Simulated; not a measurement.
**How TlCl (Pm-3m) expands on warming**

How much does TlCl expand with temperature?

Main program and level: unnamed code; DFT RPBE, scalar-relativistic, plane waves, PAW.

The database entry behind the starting cell differs from later determinations by our own check (0.1 to 0.3 % short, probably kX units), so it need not match the best structure at ambient conditions.

## Step 1: The structure

It takes space group Pm-3m (No. 221, cubic). The conventional cell has a = 3.834 Å, b = 3.834 Å, c = 3.834 Å, α = 90.00°, β = 90.00°, γ = 90.00°. Tl has 8 Cl at 3.32 Å nearest. Cl has 8 Tl at 3.32 Å nearest. Farther neighbours and most contacts between anions are not listed.

As a file:

```cif
data_structure
_symmetry_space_group_name_H-M 'Pm-3m'
_symmetry_Int_Tables_number 221
_cell_length_a 3.8340
_cell_length_b 3.8340
_cell_length_c 3.8340
_cell_angle_alpha 90.000
_cell_angle_beta 90.000
_cell_angle_gamma 90.000
_cell_volume 56.36
loop_
_atom_site_label
_atom_site_type_symbol
_atom_site_symmetry_multiplicity
_atom_site_Wyckoff_symbol
_atom_site_fract_x
_atom_site_fract_y
_atom_site_fract_z
_atom_site_occupancy
Tl1 Tl 1 a 0.00000 0.00000 0.00000 1
Cl1 Cl 1 b 0.50000 0.50000 0.50000 1
```

## Step 2: A first coarse run

A cheap single point shows whether the cell is a metal or an insulator and how far it is from rest; that sets the k-mesh and the occupations of what follows.

input.yaml

```yaml
crystal:
  lattice:
    - [3.834, 0.0, 0.0]
    - [0.0, 3.834, 0.0]
    - [0.0, 0.0, 3.834]
  atoms:
    - { symbol: Tl, position: [0.0, 0.0, 0.0] }
    - { symbol: Cl, position: [0.5, 0.5, 0.5] }
kpoints:
  mp_grid: { grid: [6, 6, 6] }
hamiltonian:
  xc: rpbe
scf:
  occupations: { method: gaussian, width: 0.1 }
output:
  forces: true
  stress: true
  eigenvalues: true
```

Command:

```sh
> dft run input.yaml --threads 2 --pin off --max-ram 5120MiB --backend cpu --events-out ev --progress --plain --runs-dir out
```

Numbers of over 12 decimals in the logs are rounded to 6 here.

Log:

```text
Engine: dft, aarch64-unknown-linux-gnu
Pseudopotentials: kind: paw
Pseudopotential: Tl, paw, valence charge 13, recommended cutoff 420 eV (normal), Tl.paw
Pseudopotential: Cl, paw, valence charge 7, recommended cutoff 420 eV (normal), Cl.paw
Functional definition: RPBE
  parameter kappa = 0.804
  parameter beta = 0.066725
  exchange = rpbe_x(kappa = kappa, mu = beta*pi^2/3)
  correlation = pbe_c(beta = beta)
Crystal: 2 atoms, lattice volume = 56.358 Å³
Basis set: ecut = 420 eV, 1141 PW (Γ), exchange–correlation on 54×54×54 points (8 copies of the dense FFT grid, shifted against one another)
Bands: 14, of which v1, the nominal top of the filled ones, is band 10 counted from 1 (9 counted from 0)
Symmetry: 48 space group operations
Space group: Pm-3m (ITA 221), of the structure as read, at distance tolerance 3.8e-5 Å
k-points: 20 of 216
Non-local potential: Tl, projectors of the file, l = 0: 2, l = 1: 2, l = 2: 2, l = 3: 1
Non-local potential: Cl, projectors of the file, l = 0: 2, l = 1: 2, l = 2: 2
PAW form: soft (Blöchl's): semilocal exchange-correlation on the pseudo side does not see the compensation charge
PAW frozen core: Tl, regenerated for the run's functional, and the local potential with it (the file was generated under x = pbe(κ = 0.804, μ = 0.219515), c = pbe(β = 0.066725))
PAW frozen core: Cl, regenerated for the run's functional, and the local potential with it (the file was generated under x = pbe(κ = 0.804, μ = 0.219515), c = pbe(β = 0.066725))
PAW one-centre angular grid: Tl, 590 points (default); XC on 64 Gauss nodes
PAW one-centre angular grid: Cl, 110 points (default); XC on 64 Gauss nodes
Initial density: superposition of atomic densities (neutral atoms: chi_scale 0, normalization atom), corrected by the library's trained network
Initial wavefunctions: pseudopotential atomic-orbital guess
Functional: x = rpbe, c = pbe(β = 0.066725)
SCF iter   1: F=—  HF=-12544.332039 eV  |F-HF|=—  |Δ(HF+E_count)|=         —  Δρ=3.44e-3  dr2=8.88e-3  ethr=1.77e-3  ⟨swp⟩=6.0  Hψ=1558  notcnv=0
preconditioner: auto → none  [insulator: Δε(μ)=2.252 eV  Ē_g=13.610 eV  σ=0.100 eV  W_gap=1.00  n_scr=6 (ndim 8)  ℏωp=22.1 eV  f_vac=0.000  D(μ)=0.00/eV (n_scr^D=0)  ε∞_Penn≈3.6]
SCF iter   2: F=—  HF=-12544.330452 eV  |F-HF|=—  |Δ(HF+E_count)|=   1.59e-3  Δρ=1.80e-3  dr2=2.10e-3  ethr=4.44e-5  ⟨swp⟩=3.0  Hψ=642  notcnv=0
SCF iter   3: F=—  HF=-12544.329822 eV  |F-HF|=—  |Δ(HF+E_count)|=   6.30e-4  Δρ=5.96e-4  dr2=9.98e-5  ethr=1.05e-5  ⟨swp⟩=2.0  Hψ=369  notcnv=0
SCF iter   4: F=—  HF=-12544.329840 eV  |F-HF|=—  |Δ(HF+E_count)|=   1.74e-5  Δρ=1.97e-4  dr2=1.93e-5  ethr=4.99e-7  ⟨swp⟩=2.1  Hψ=434  notcnv=0
SCF iter   5: F=—  HF=-12544.329843 eV  |F-HF|=—  |Δ(HF+E_count)|=   3.86e-6  Δρ=1.89e-5  dr2=2.74e-7  ethr=9.64e-8  ⟨swp⟩=2.2  Hψ=409  notcnv=0
SCF iter   6: F=-12544.329843 eV  HF=-12544.329843 eV  |F-HF|=1.77e-8  |Δ(HF+E_count)|=   6.34e-8  Δρ=5.07e-6  dr2=2.32e-8  ethr=5.00e-10  ⟨swp⟩=5.8  Hψ=1355  notcnv=0
SCF 1 converged in 6 iterations: F = -12544.329843 eV  dr2 = 2.32e-8
  greatest PAW one-centre occupation: 0.968 electrons in one spin orbital (limit 2), on the Tl atom at site 0 (counted from 0), in its partial waves of l = 2
SCF converged after 6 iterations
Free energy (F): -12544.329843 eV
Harris-Foulkes:  -12544.329843 eV  (|F-HF|=1.77e-8)
Internal energy: -12544.329843 eV  (E = F + TS)
E sigma→0 (E₀):  -12544.329843 eV
Fermi energy:    6.466437 eV
--- Per-component energies (eV) ---
  E_band       = -36.322141
  E_kinetic    = 493.168737
  E_local      = -1192.249916  (includes V_loc(G=0)·N_el)
  E_nonlocal   = 345.548106
  E_hartree    = 423.392683
  E_xc         = -339.784795
  E_vxc        = -264.811479  (∫ρ·V_xc dr)
  E_paw        = -10838.848021  (= ΣΔE_a)
  E_vpaw       = -264.765302  (= ΣTr[D̂ρ^β])
  E_aug_tail   = 0.000122  (compensation charges beyond the density's cutoff)
  E_ewald      = -1435.613851
  E_core_change = 0.057091  (= ΣΔE_core)
  E_smearing   = -0.000000  (= −TS)
  E_closure    = 0.000000  (closes the sum)
  Σ components = -12544.329843   (vs F -12544.329843, Δ=0.00e0)
--- Forces (eV/Å), atoms counted from 1 ---
  atom   1  Tl    -0.00000000     0.00000000    -0.00000000
  atom   2  Cl     0.00000000    -0.00000000     0.00000000
  max |Σ_I F_I| component: 6.54e-30 eV/Å
--- Stress (GPa, compression-positive) ---
        3.533559       0.000000       0.000000
        0.000000       3.533559       0.000000
        0.000000       0.000000       3.533559
  P = ⅓ Tr σ = 3.5336 GPa (35.336 kbar)
--- Band table (eV; the first three rows and the last of 20) ---
  k-point 0: bands = [... 6 lower, 0.8698, 3.8260, 3.8260, 3.8260, 13.2593, 13.2593, 13.2593, 13.3009]
  k-point 1: bands = [... 6 lower, 0.6249, 3.9253, 3.9253, 4.0630, 11.1077, 12.9385, 12.9385, 13.4654]
  k-point 2: bands = [... 6 lower, 0.1766, 4.1350, 4.1350, 4.7294, 8.8114, 12.3078, 12.3078, 13.8971]
  k-point 19: bands = [... 6 lower, 3.2294, 3.3432, 3.3432, 3.3432, 8.0217, 8.0217, 8.0217, 18.3740]
```

Elapsed: 0.72 s, on 2 threads of Arm Neoverse V1, shared host; peak memory 0.28 GiB; 1.3 s of CPU time.

Reading the cycles: dr2 is the Hartree energy of the density residual (eV), the measure of convergence; HF is the Harris–Foulkes estimate of the energy, which meets the free energy F at convergence.

This step gave:

```yaml
pressure: 3.534 GPa
gap_on_the_k_mesh: 2.231 eV
volume_per_atom: 28.18 Å³
```

The start is under 3.5 GPa at this level and looks like an insulator or semiconductor on this mesh.

## Step 3: Finding the static equilibrium

Phonons are second derivatives about a minimum, so cell and atoms are relaxed first, inside the symmetry of the start.

input.yaml, the sections that differ from step 2:

```yaml
kpoints:
  mp_grid: { grid: [8, 8, 8] }
scf:
  occupations: { method: gaussian, width: 0.02 }
output:
  forces: true
  stress: true
  eigenvalues: true
  write_density: true
  write_potential: true
  elf: true
  volumetric_format: npy
relax:
  adjacent_minimum: "off"
  f_tol: 0.005
  max_steps: 80
  cell: { stress_tol: 0.05 }
# crystal, hamiltonian: as in step 2
```

Log:

```text
[...]
Crystal: 2 atoms, lattice volume = 56.358 Å³
Basis set: ecut = 420 eV, 1141 PW (Γ), exchange–correlation on 54×54×54 points (8 copies of the dense FFT grid, shifted against one another)
Bands: 14, of which v1, the nominal top of the filled ones, is band 10 counted from 1 (9 counted from 0)
Symmetry: 48 space group operations
[...]
k-points: 35 of 512
[...]
SCF iter   1: F=—  HF=-12544.332335 eV  |F-HF|=—  |Δ(HF+E_count)|=         —  Δρ=3.43e-3  dr2=8.81e-3  ethr=1.77e-3  ⟨swp⟩=6.3  Hψ=2751  notcnv=0
[...]
SCF iter   6: F=-12544.330106 eV  HF=-12544.330107 eV  |F-HF|=2.91e-8  |Δ(HF+E_count)|=   5.27e-8  Δρ=6.34e-6  dr2=3.75e-8  ethr=5.00e-10  ⟨swp⟩=8.9  Hψ=3625  notcnv=0
SCF 1 converged in 6 iterations: F = -12544.330106 eV  dr2 = 3.75e-8
[...]
relax step   1: F+E_penalty+E_count = -12544.33010650 eV  Δ(F+E_penalty+E_count) = +0.000e0 eV  max|allowed force component| = 4.618e-30 eV/Å  Δτ_max = 0.0000 Å  P = +3.528 GPa  Ω = 56.358 Å³  (6 SCF iters, dr2 threshold 1.00e-7 eV, accepted)
Crystal: 2 atoms, lattice volume = 61.216 Å³
Basis set: ecut = 420 eV, 1213 PW (Γ), exchange–correlation on 54×54×54 points (8 copies of the dense FFT grid, shifted against one another)
[...]
iter 1 solved again at ethr=8.48e-5 eV; its pass at ethr=3.10e-3 eV (dr2=1.70e-2 eV) is discarded
[...]
SCF iter   6: F=-12544.401415 eV  HF=-12544.401415 eV  |F-HF|=6.35e-8  |Δ(HF+E_count)|=   3.32e-7  Δρ=6.80e-6  dr2=2.89e-8  ethr=1.00e-9  ⟨swp⟩=8.9  Hψ=3428  notcnv=0
SCF 2 converged in 6 iterations: F = -12544.401415 eV  dr2 = 2.89e-8
relax step   2: F+E_penalty+E_count = -12544.40141548 eV  Δ(F+E_penalty+E_count) = -7.131e-2 eV  max|allowed force component| = 2.301e-31 eV/Å  Δτ_max = 0.0000 Å  P = +1.387 GPa  Ω = 61.216 Å³  energy of the carried Pulay correction = -6.948e-4 eV  (6 SCF iters, dr2 threshold 2.00e-7 eV, accepted)
Crystal: 2 atoms, lattice volume = 64.831 Å³
Basis set: ecut = 420 eV, 1309 PW (Γ), exchange–correlation on 54×54×54 points (8 copies of the dense FFT grid, shifted against one another)
[...]
SCF iter   5: F=-12544.419566 eV  HF=-12544.419566 eV  |F-HF|=7.82e-8  |Δ(HF+E_count)|=   5.40e-6  Δρ=1.48e-5  dr2=1.69e-7  ethr=1.00e-9  ⟨swp⟩=10.7  Hψ=3799  notcnv=0
SCF 3 converged in 5 iterations: F = -12544.419566 eV  dr2 = 1.69e-7
  Residual-converged pass: ⟨swp⟩=1.1  Hψ=635  notcnv=0  max |occ|·‖R‖ = 7.0e-9 eV (tolerance 1.0e-8 eV)  dr2=1.69e-7  dr2_onsite=2.50e-8  max |Δocc| = 0.0e0
relax step   3: F+E_penalty+E_count = -12544.41956595 eV  Δ(F+E_penalty+E_count) = -1.815e-2 eV  max|allowed force component| = 2.640e-31 eV/Å  Δτ_max = 0.0000 Å  P = +0.321 GPa  Ω = 64.831 Å³  energy of the carried Pulay correction = -1.155e-3 eV  (5 SCF iters, dr2 threshold 2.00e-7 eV, accepted)
[...]
relax step   4: F+E_penalty+E_count = -12544.42074944 eV  Δ(F+E_penalty+E_count) = -1.183e-3 eV  max|allowed force component| = 5.382e-31 eV/Å  Δτ_max = 0.0000 Å  P = -0.005 GPa  Ω = 66.225 Å³  energy of the carried Pulay correction = -1.321e-3 eV  (5 SCF iters, dr2 threshold 2.00e-7 eV, accepted)
Basis set: ecut = 420 eV, 1309 PW (Γ), exchange–correlation on 60×60×60 points (8 copies of the dense FFT grid, shifted against one another)
[...]
SCF iter   1: F=—  HF=-12544.421731 eV  |F-HF|=—  |Δ(HF+E_count)|=         —  Δρ=1.81e-4  dr2=3.73e-6  ethr=4.36e-6  ⟨swp⟩=2.2  Hψ=3956  notcnv=0
eigensolver tolerance schedule: the retry pair's looser diagonalisation over-reported the residual by 232.98 of it (diagonalisation noise at 0.49 of the residual, at the tolerance the schedule requests for it); recorded, not acted on — ethr = c·dr2/N_el stays at c = 1.0e-1
[...]
SCF iter   2: F=—  HF=-12544.421811 eV  |F-HF|=—  |Δ(HF+E_count)|=   8.00e-5  Δρ=9.21e-5  dr2=8.32e-7  ethr=1.86e-8  ⟨swp⟩=2.0  Hψ=836  notcnv=0
[...]
SCF iter   6: F=-12544.421828 eV  HF=-12544.421828 eV  |F-HF|=2.55e-11  |Δ(HF+E_count)|=   1.05e-9  Δρ=1.45e-7  dr2=1.30e-11  ethr=1.00e-12  ⟨swp⟩=4.1  Hψ=2311  notcnv=0
SCF 5 converged in 6 iterations: F = -12544.421828 eV  dr2 = 1.30e-11
relax step   5: F+E_penalty+E_count = -12544.42182841 eV  Δ(F+E_penalty+E_count) = -1.079e-3 eV  max|allowed force component| = 1.726e-30 eV/Å  Δτ_max = 0.0000 Å  P = -0.012 GPa  Ω = 66.225 Å³  stress off target by 1.25e-2 GPa  SCF on the basis re-selected at this cell (its energy is not comparable with the rows above)  (6 SCF iters)
basis re-selected at this cell: Δ(F+E_penalty+E_count) = -1.079e-3 eV, ΔP = -0.008 GPa vs the last step (what re-selecting the basis moved, of the pressure what is left beyond the Pulay correction that the steps carried, after the strain that the cell walked since its last selection, with what the two solves' SCF thresholds leave and, on support functions, any second-order correction that the steps lacked; it is no measure of the basis error at this ecutwfc). The dense FFT grid was sized anew with the basis: this SCF ran on 30×30×30 points, the steps before it on 27×27×27, so part of this shift can come from that change (see relax.cell in the input reference). [rest of the remark cut]
SCF converged after 6 iterations
Free energy (F): -12544.421828 eV
[...]
Internal energy: -12544.421828 eV  (E = F + TS)
E sigma→0 (E₀):  -12544.421828 eV
Fermi energy:    4.660259 eV
[...]
--- Stress (GPa, compression-positive) ---
       -0.012489      -0.000000       0.000000
       -0.000000      -0.012489       0.000000
        0.000000       0.000000      -0.012489
  P = ⅓ Tr σ = -0.0125 GPa (-0.125 kbar)
--- Band table (eV; the first three rows and the last of 35) ---
  k-point 0: bands = [... 6 lower, -0.7945, 2.5134, 2.5134, 2.5134, 10.6603, 10.6603, 10.6603, 11.6866]
  k-point 1: bands = [... 6 lower, -0.8499, 2.5541, 2.5541, 2.5708, 9.4550, 10.5531, 10.5531, 11.7882]
  k-point 2: bands = [... 6 lower, -0.9882, 2.6551, 2.6551, 2.7761, 7.8398, 10.2867, 10.2867, 12.0827]
  k-point 34: bands = [... 6 lower, 1.0085, 2.1005, 2.1005, 2.1005, 6.5491, 6.5491, 6.5491, 15.5886]
--- Relaxed structure (4 steps of the walk, 4 accepted, 1 SCFs on fresh bases) ---
  F+E_penalty+E_count = -12544.42182841 eV   max|allowed force component| = 1.726e-30 eV/Å   (the final SCF, on the basis selected at the relaxed cell)
  cell:  # Å, volume = 66.2250 Å³
    - [4.045826, 0, 0]
    - [0, 4.045826, 0]
    - [0, 0, 4.045826]
  atoms:
    - { symbol: Tl, position: [0, 0, 0] }
    - { symbol: Cl, position: [0.5, 0.5, 0.5] }
```

Elapsed: 5.8 s, on 2 threads; peak memory 0.35 GiB; 11 s of CPU time.

Relaxation path:

| step | energy less that of the first step (eV) | largest force component (eV/Å) | pressure (GPa) | volume (Å³) |
| --- | --- | --- | --- | --- |
| 1 | 0.0000 | 0.0000 | 3.53 | 56.36 |
| 2 | -0.0713 | 0.0000 | 1.39 | 61.22 |
| 3 | -0.0895 | 0.0000 | 0.32 | 64.83 |
| 4 | -0.0906 | 0.0000 | 0.00 | 66.22 |
| 5* | -0.0917 | 0.0000 | -0.01 | 66.22 |

Relaxation steps marked * repeat the geometry before them on a plane-wave basis chosen anew for their cell, so energy and pressure can jump there.

Forces are held to the 48 operations that the run works with; a distortion that breaks them can't arise in this run.

| conventional cell, symmetrised | before | after | change |
| --- | --- | --- | --- |
| a (Å) | 3.834 | 4.046 | +5.5 % |
| b (Å) | 3.834 | 4.046 | +5.5 % |
| c (Å) | 3.834 | 4.046 | +5.5 % |
| volume (Å³/atom) | 28.18 | 33.11 | +17.5 % |

Final coordinates:

```cif
data_structure
_symmetry_space_group_name_H-M 'P 1'
_symmetry_Int_Tables_number 1
_cell_length_a 4.0458
_cell_length_b 4.0458
_cell_length_c 4.0458
_cell_angle_alpha 90.000
_cell_angle_beta 90.000
_cell_angle_gamma 90.000
_cell_volume 66.22
loop_
_atom_site_label
_atom_site_type_symbol
_atom_site_fract_x
_atom_site_fract_y
_atom_site_fract_z
_atom_site_occupancy
Tl1 Tl 0.00000 0.00000 0.00000 1
Cl2 Cl 0.50000 0.50000 0.50000 1
```

This step gave:

```yaml
pressure: -0.01249 GPa
gap_on_the_k_mesh: 2.590 eV
volume_per_atom: 33.11 Å³
```

ELF in the ac plane at fractional y = 0.000, with atoms of Tl within 0.2 Å of it. It is the smooth field of the valence electrons, not physical close to the nuclei.

Values, 14 rows by 14 columns, each cell a mean:
```
0.02 0.07 0.34 0.43 0.36 0.24 0.05 0.02 0.11 0.29 0.40 0.43 0.22 0.05
0.16 0.26 0.42 0.42 0.33 0.19 0.04 0.02 0.08 0.24 0.37 0.43 0.37 0.22
0.43 0.44 0.41 0.35 0.23 0.10 0.02 0.02 0.04 0.13 0.29 0.37 0.43 0.43
0.40 0.39 0.34 0.27 0.12 0.04 0.02 0.02 0.02 0.06 0.18 0.29 0.37 0.40
0.30 0.28 0.20 0.11 0.04 0.02 0.02 0.02 0.02 0.02 0.06 0.13 0.24 0.29
0.12 0.10 0.06 0.03 0.02 0.02 0.02 0.02 0.02 0.02 0.02 0.04 0.08 0.11
0.02 0.02 0.02 0.02 0.02 0.02 0.02 0.02 0.02 0.02 0.02 0.02 0.02 0.02
0.06 0.05 0.03 0.02 0.02 0.02 0.02 0.02 0.02 0.02 0.02 0.02 0.04 0.05
0.26 0.23 0.15 0.08 0.03 0.02 0.02 0.02 0.02 0.02 0.04 0.10 0.19 0.24
0.37 0.35 0.30 0.20 0.08 0.03 0.02 0.02 0.02 0.04 0.12 0.23 0.33 0.36
0.44 0.43 0.39 0.34 0.20 0.08 0.02 0.02 0.03 0.11 0.27 0.35 0.42 0.43
0.29 0.36 0.44 0.39 0.30 0.15 0.03 0.02 0.06 0.20 0.34 0.41 0.42 0.34
0.03 0.10 0.36 0.43 0.35 0.23 0.05 0.02 0.10 0.28 0.39 0.44 0.26 0.07
0.14 0.03 0.29 0.44 0.37 0.26 0.06 0.02 0.12 0.30 0.40 0.43 0.16 0.02
```
Columns run along a (4.0 Å), rows up along c (4.0 Å). Atoms in or near the plane, at fractional coordinates: Tl at (0.00, 0.00).

Valence density in the ac plane at fractional y = 0.000, with atoms of Tl within 0.2 Å of it. It is the smooth field of the valence electrons, not physical close to the nuclei.

Ten steps, logarithmic in the rise over the least value, from '_' (0.0 e/Å³) to '@' (8.2 e/Å³), each cell a mean:
```
@@%%##++::..______..--++%%@@
%%##**==::..______..--==**%%
**++==--..__________::--==++
==--::..____________..::----
......__________________....
____________________________
____________________________
____________________________
....____________________....
--::::..______________..::::
++++--::..__________..--==++
####++--::________..::==**##
@@%%##++::..______..--++##%%
@@@@##++--..______..==**%%@@
```
Columns run along a (4.0 Å), rows up along c (4.0 Å). Atoms in or near the plane, at fractional coordinates: Tl at (0.00, 0.00).

Electrostatic potential energy in the ac plane at fractional y = 0.000, with atoms of Tl within 0.2 Å of it. With pseudopotentials it is smooth inside the atoms' cores, unlike the true potential.

Values in eV, 14 rows by 14 columns, each cell a mean:
```
-38 -41 -36 -15   1   5   7   7   6   4  -3 -21 -40 -40
-41 -40 -26  -8   3   6   7   8   7   5   0 -12 -33 -40
-25 -19  -7   1   5   7   8   8   8   7   4  -1 -12 -21
 -4  -2   2   4   7   8   9   9   8   8   6   4   0  -3
  4   5   6   7   8   9   9   9   9   9   8   7   5   4
  6   7   7   8   9   9   9   9   9   9   8   8   7   6
  7   7   8   8   9   9  10  10   9   9   9   8   8   7
  7   7   8   8   9   9  10  10   9   9   9   8   7   7
  5   5   6   7   8   9   9   9   9   9   8   7   6   5
  1   2   4   6   7   8   9   9   9   8   7   5   3   1
-18 -14  -4   2   6   7   8   8   8   7   4   1  -8 -15
-38 -34 -18  -4   4   6   8   8   7   6   2  -7 -26 -36
-40 -41 -34 -14   2   5   7   7   7   5  -2 -19 -40 -41
-35 -40 -38 -18   1   5   7   7   6   4  -4 -25 -41 -38
```
Columns run along a (4.0 Å; values clipped at the 3rd and 97th percentile), rows up along c (4.0 Å). Atoms in or near the plane, at fractional coordinates: Tl at (0.00, 0.00).

The relaxation ends with a pressure of -0.01 GPa.

## Step 4: A second relaxation

The relaxation is run once more from where the first one ended, as the script does after a large change of volume or of the gap, with mesh and occupations reviewed.

input.yaml, the sections that differ from step 3:

```yaml
crystal:
  lattice:
    - [4.0458263463, 0.0, 0.0]
    - [0.0, 4.0458263463, 0.0]
    - [0.0, 0.0, 4.0458263463]
  atoms:
    - { symbol: Tl, position: [0.0, 0.0, 0.0] }
    - { symbol: Cl, position: [0.5, 0.5, 0.5] }
kpoints:
  mp_grid: { grid: [6, 6, 6] }
output:
  forces: true
  stress: true
  eigenvalues: true
# hamiltonian, scf, relax: as in step 3
```

Log:

```text
[...]
Crystal: 2 atoms, lattice volume = 66.225 Å³
Basis set: ecut = 420 eV, 1309 PW (Γ), exchange–correlation on 60×60×60 points (8 copies of the dense FFT grid, shifted against one another)
Bands: 14, of which v1, the nominal top of the filled ones, is band 10 counted from 1 (9 counted from 0)
Symmetry: 48 space group operations
[...]
k-points: 20 of 216
[...]
k-point 19: bands = [... 6 lower, 1.0085, 2.1007, 2.1007, 2.1007, 6.5491, 6.5491, 6.5491, 15.5887]
--- Relaxed structure (1 steps of the walk, 1 accepted, 1 SCFs on fresh bases) ---
[...]
cell:  # Å, volume = 66.2250 Å³
    - [4.0458263463, 0.0, 0.0]
    - [0.0, 4.0458263463, 0.0]
    - [0.0, 0.0, 4.0458263463]
  atoms:
    - { symbol: Tl, position: [0.0, 0.0, 0.0] }
    - { symbol: Cl, position: [0.5, 0.5, 0.5] }
[key lines of the parts left out:]
SCF converged after 8 iterations
Free energy (F): -12544.421740 eV
Fermi energy:    4.660350 eV
P = ⅓ Tr σ = -0.0110 GPa (-0.110 kbar)
```

It took 1.9 s on 2 threads; peak memory 0.32 GiB.

Little changed from the start: no atom moved by 0.005 Å and no cell edge by 0.1 %.

Numbers from this step:

| Item | Value |
| --- | --- |
| pressure | -0.01101 GPa |

(Part 1 of 2 ends here.)

[Logs are printed without paths, hosts, clocks, repeated set-up lines and the standing remarks that a program may print on its own settings, such as how far it seeks lower states.]

[Hosts, paths, dates, database ids (printed as entryN), source tags and the programs' standing remarks are cut or masked in the printed files.]

[A step with changed settings may run another functional than the one named; its input shows which.]
